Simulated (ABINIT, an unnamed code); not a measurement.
# WN2 (P-6m2): changed settings of a GW run in ABINIT, part 2 of 2

What do changed inputs do to GW on WN2 (P-6m2)?

ABINIT 10.8.3.22 (patched build); LDA and many-body steps on it, plane waves. Known limits of the many-body steps: not at the basis limit; no spin-orbit coupling; coarse k mesh.

So far. Step 2 (Screening, 3×3×4 mesh, 31 bands, screening to 114.3 eV): Local fields lower ε∞ by 8 %. On a Γ-centred mesh this coarse the value itself is usually too large, while a short band sum pulls it down. Step 3 (Base): The gap on the mesh goes from 1.26 eV to 1.75 eV, a correction of +0.49 eV.

**4. Scissors in G**

Level of this step: G0W0 on LDA, plane waves, norm-conserving pseudopotentials (ABINIT).

Input file run.abi:

```
acell 3*1.0 Angstrom
rprim 
  2.916411721865 -0.000000000017 0.000000000000
  -1.458205860918 2.525686639039 0.000000000000
  0.000000000000 0.000000000000 3.901108730000
ntypat 2
znucl 74 7
natom 3
typat 1 2 2
xred 
  0.666666666667 0.333333333333 0.500000000000
  0.000000000000 -0.000000000000 0.818249040000
  0.000000000000 -0.000000000000 0.181750960000
pp_dirpath "pseudos"
pseudos "W.upf, N.upf"
ecut 36
ngkpt 3 3 4
nshiftk 1
shiftk 0 0 0
kptopt 1
chksymbreak 0
istwfk *1
occopt 1
irdwfk 1
optdriver 4
nband 31
gwcalctyp 0
ecutsigx 36
symsigma 1
nkptgw 3
kptgw 
  0.3333333333 0.3333333333 0.5000000000
  0.3333333333 0.3333333333 0.0000000000
  0.0000000000 0.0000000000 0.0000000000
bdgw 
  11 14
  11 14
  10 14
ecuteps 4.2
irdscr 1
ppmodel 1
mbpt_sciss 1.0 eV
indata_prefix "in"
outdata_prefix "out"
tmpdata_prefix "tmp"
```

Command:

```console
$ abinit run.abi > log
```

What it wrote:

```text
.Version 10.8.3.22 of ABINIT. v10.8.2 released Aug 2026.

 Symmetries : space group P-6 m 2 (#187); Bravais hP (primitive hexag.)
[... echo of the input left out ...]
== DATASET  1 ==================================================================
-   mpi_nproc: 1, omp_nthreads: -1 (-1 if OMP is not activated)

--- !DatasetInfo
iteration_state: {dtset: 1, }
dimensions: {natom: 3, nkpt: 9, mband: 31, nsppol: 1, nspinor: 1, nspden: 1, mpw: 2041, }
cutoff_energies: {ecut:  36.0, pawecutdg:  -1.0, }
electrons: {nelect:   2.40000000E+01, charge:   0.00000000E+00, occopt:   1.00000000E+00, tsmear:   1.00000000E-02, }

 SIGMA: Calculation of the GW corrections

 Based on a program developped by R.W. Godby, V. Olevano, G. Onida, and L. Reining.
 Incorporated in ABINIT by V. Olevano, G.-M. Rignanese, and M. Torrent.
.Using double precision arithmetic ; gwpc =  8

[... cell and pseudopotentials left out ...]
--------------------------------------------------------------------------------

 ==== K-mesh for the wavefunctions ====
 Number of points in the irreducible wedge :     9
[... list of points left out ...]
 Together with 12 symmetry operations and time-reversal symmetry
 yields    36 points in the full Brillouin Zone.

 ==== Q-mesh for screening function ====
 Number of points in the irreducible wedge :     9
[... list of points left out ...]
 Together with 12 symmetry operations and time-reversal symmetry
 yields    36 points in the full Brillouin Zone.

 vcoul_init : cutoff-mode = AUXILIARY_FUNCTION
 q-points for optical limit:   1
     1)      0.000010    0.000020    0.000030
 setmesh: FFT mesh size selected  =    25x   25x   40
          total number of points  =        25000

 Number of electrons calculated from density =   24.0000; Expected =   24.0000
[...]
number of plane-waves for wavefunctions          2041
 number of bands                                    31
 number of q-points in IBZ                           9
 number of frequencies                               2
 number of real frequencies                          1
 number of imag frequencies                          1

 matrix elements of self-energy operator (all in [eV])

 Perturbative Calculation

--- !SelfEnergy_ee
iteration_state: {dtset: 1, }
kpoint     : [   0.333,    0.333,    0.500, ]
spin       : 1
KS_gap     :    1.652
QP_gap     :    2.145
Delta_QP_KS:    0.493
data: !SigmaeeData |
     Band     E0 <VxcDFT>   SigX SigC(E0)      Z dSigC/dE  Sig(E)    E-E0       E
       11  10.580 -15.275 -17.954   3.416   0.813  -0.230 -14.676   0.598  11.178
       12  14.224 -17.990 -18.782   2.295   0.813  -0.230 -16.768   1.223  15.446
       13  15.875 -17.786 -12.303  -3.608   0.817  -0.223 -16.071   1.715  17.591
[...]
--- !SelfEnergy_ee
iteration_state: {dtset: 1, }
kpoint     : [   0.333,    0.333,    0.000, ]
spin       : 1
KS_gap     :    2.046
QP_gap     :    2.930
Delta_QP_KS:    0.884
data: !SigmaeeData |
     Band     E0 <VxcDFT>   SigX SigC(E0)      Z dSigC/dE  Sig(E)    E-E0       E
[...]
--- !SelfEnergy_ee
iteration_state: {dtset: 1, }
kpoint     : [   0.000,    0.000,    0.000, ]
spin       : 1
KS_gap     :    2.511
QP_gap     :    3.246
Delta_QP_KS:    0.735
data: !SigmaeeData |
     Band     E0 <VxcDFT>   SigX SigC(E0)      Z dSigC/dE  Sig(E)    E-E0       E
[...]
13  15.556 -17.597 -12.717  -2.833   0.819  -0.221 -15.739   1.857  17.414
       14  15.556 -17.597 -12.717  -2.833   0.819  -0.221 -15.739   1.857  17.414

== END DATASET(S) ==============================================================
================================================================================

 -outvars: echo values of variables after computation  --------
           etotal      0.0000000000E+00
            nband          31
             nkpt           9
          spgroup         187
 [... the other variables as echoed above ...]

 Calculation completed.
```

Hardware: 1 MPI rank of Arm Neoverse V1, shared host.

This step gave:

* G0W0 gap on the points computed: 1.824 eV
* starting gap on the mesh: 1.260 eV
* k of the valence top: 0.3333, 0.3333, 0.5
* k of the conduction bottom: 0.3333, 0.3333, 0
* Z at the valence top: 0.813
* Z at the conduction bottom: 0.822
* least direct G0W0 gap on the computed points: 2.145 eV

**5. Unknown plasmon-pole model**

run.abi: that of step 4 with these lines changed.

```diff
@@ -40,4 +40,3 @@
 irdscr 1
-ppmodel 1
-mbpt_sciss 1.0 eV
+ppmodel 7
 indata_prefix "in"
```

Command:

```console
$ abinit run.abi > log
```

What it wrote:

```text
.Version 10.8.3.22 of ABINIT. v10.8.2 released Aug 2026.

 Symmetries : space group P-6 m 2 (#187); Bravais hP (primitive hexag.)
================================================================================
 Values of the parameters that define the memory need of the present run
     intxc =       0    ionmov =       0      iscf =       7    lmnmax =       8
     lnmax =       8     mgfft =      40  mpssoang =       4    mqgrid =    3001
     natom =       3  nloc_mem =       1    nspden =       1   nspinor =       1
    nsppol =       1      nsym =      12    n1xccc =    2501    ntypat =       2
    occopt =       1   xclevel =       1
-    mband =          31        mffmem =           1         mkmem =           9
       mpw =        2041          nfft =       36000          nkpt =           9
================================================================================
  Rough estimation (10% accuracy) of disk space for files :
================================================================================

--------------------------------------------------------------------------------
------------- Echo of variables that govern the present computation ------------
--------------------------------------------------------------------------------
 -outvars: echo values of preprocessed input variables --------
            acell      1.8897261259E+00  1.8897261259E+00  1.8897261259E+00 Bohr

             bdgw          11      14      11      14      10      14
      chksymbreak           0
             ecut      3.60000000E+01 Hartree
          ecuteps      4.20000000E+00 Hartree
         ecutsigx      3.60000000E+01 Hartree
          ecutwfn      3.60000000E+01 Hartree
-          fftalg         112
           irdscr           1
           irdwfk           1

[...]
pspatm : epsatm=   11.27607432
         --- l  ekb(1:nproj) -->
[...]
pspatm: atomic psp has been read  and splines computed

- N Generated using ONCVPSP code by D. R. Hamann
-  7.00000   5.00000  180309                  znucl, zion, pspdat
12 -1012 1 -1 1058                            pspcod,pspxc,lmax,lloc,mmax
     nproj     2     2     0     0
  pspatm : epsatm=    5.30777321
         --- l  ekb(1:nproj) -->
             0    7.408032    0.617798
             1   -4.361519   -1.032581
 pspatm: atomic psp has been read  and splines computed

   5.25398898E+02                                ecore*ucvol(ha*bohr**3)
--------------------------------------------------------------------------------

 ==== K-mesh for the wavefunctions ====
 Number of points in the irreducible wedge :     9
 Reduced coordinates and weights :

     1)     0.00000000E+00  0.00000000E+00  0.00000000E+00       0.02778
     2)     3.33333333E-01  0.00000000E+00  0.00000000E+00       0.16667
     3)     3.33333333E-01  3.33333333E-01  0.00000000E+00       0.05556
[...]
Together with 12 symmetry operations and time-reversal symmetry
 yields    36 points in the full Brillouin Zone.

 ==== Q-mesh for screening function ====
 Number of points in the irreducible wedge :     9
 Reduced coordinates and weights :

[...]
8)     3.33333333E-01  0.00000000E+00  5.00000000E-01       0.16667
     9)     3.33333333E-01  3.33333333E-01  5.00000000E-01       0.05556

 Together with 12 symmetry operations and time-reversal symmetry
 yields    36 points in the full Brillouin Zone.

 vcoul_init : cutoff-mode = AUXILIARY_FUNCTION
 q-points for optical limit:   1
     1)      0.000010    0.000020    0.000030
 setmesh: FFT mesh size selected  =    25x   25x   40
          total number of points  =        25000

 Number of electrons calculated from density =   24.0000; Expected =   24.0000
 average of density, n =  0.123765
 r_s =    1.2448
 omega_plasma =   33.9355 [eV]

--- !BUG
message: |
    Wrong ppm%model: 7

  Action: contact ABINIT group (please attach the output of `abinit -b`)

--- from the log ---
Wrong ppm%model: 7
```

The run stopped with an error.

The program's words: Wrong ppm%model: 7

The fault put into this input: unknown plasmon-pole model.

**6. The runs together**

```csv
run,mesh,bands,screening cutoff (eV),DFT gap (eV),gap on the mesh (eV),direct (eV),ε∞ used
base,3×3×4,31,114.3,1.260,1.753,2.063,17.01
scissors in G,3×3×4,31,114.3,1.260,1.824,2.145,17.01
```

**7. What came out**

```json
{"base": "1.753 eV", "scissors in G": "1.824 eV", "known limits": "not at the basis limit; no spin-orbit coupling; coarse k mesh"}
```

What this shows: Scissors in G: +0.071 eV against base (keys changed: mbpt_sciss). Bands and cutoff are finite, so the gap is not at the basis limit. The miss can reach some tenths of an eV and take either sign; the mesh is an error of its own. In the G0W0 runs levels were corrected at 3 k points alone, so a gap called «on the mesh» is the least over those, and an edge elsewhere would be missed. A denser mesh or path gives a starting gap of 1.18 eV: the GW mesh misses a band edge, so its gaps are not the fundamental one. The 3×3×4 mesh is coarse for this cell, which bears on the long-range parts of exchange and screening. The many-body steps are scalar-relativistic: spin-orbit coupling is not in them.

[Paths, hosts, dates, memory and timing lines, banners, echoed tables and standing remarks are left out of the program output.]

[Logs are printed without paths, hosts, clocks, repeated set-up lines and the standing remarks that a program may print on its own settings, such as how far it seeks lower states.]

[Runs of the session that timed out or met a known fault of the program may be left out.]

[Hosts, paths, dates, database ids (printed as entryN), source tags and the programs' standing remarks are cut or masked in the printed files.]

[G0W0 gaps are taken among the corrected bands and points alone; a level outside them can change the order at an edge.]

[Where the unnamed code stands beside ABINIT at settings called matched, ABINIT's density can come from a denser mesh and the files from another edition; pairs whose starting gaps differed by over 0.03 eV were left out, so agreement reads better than it is.]
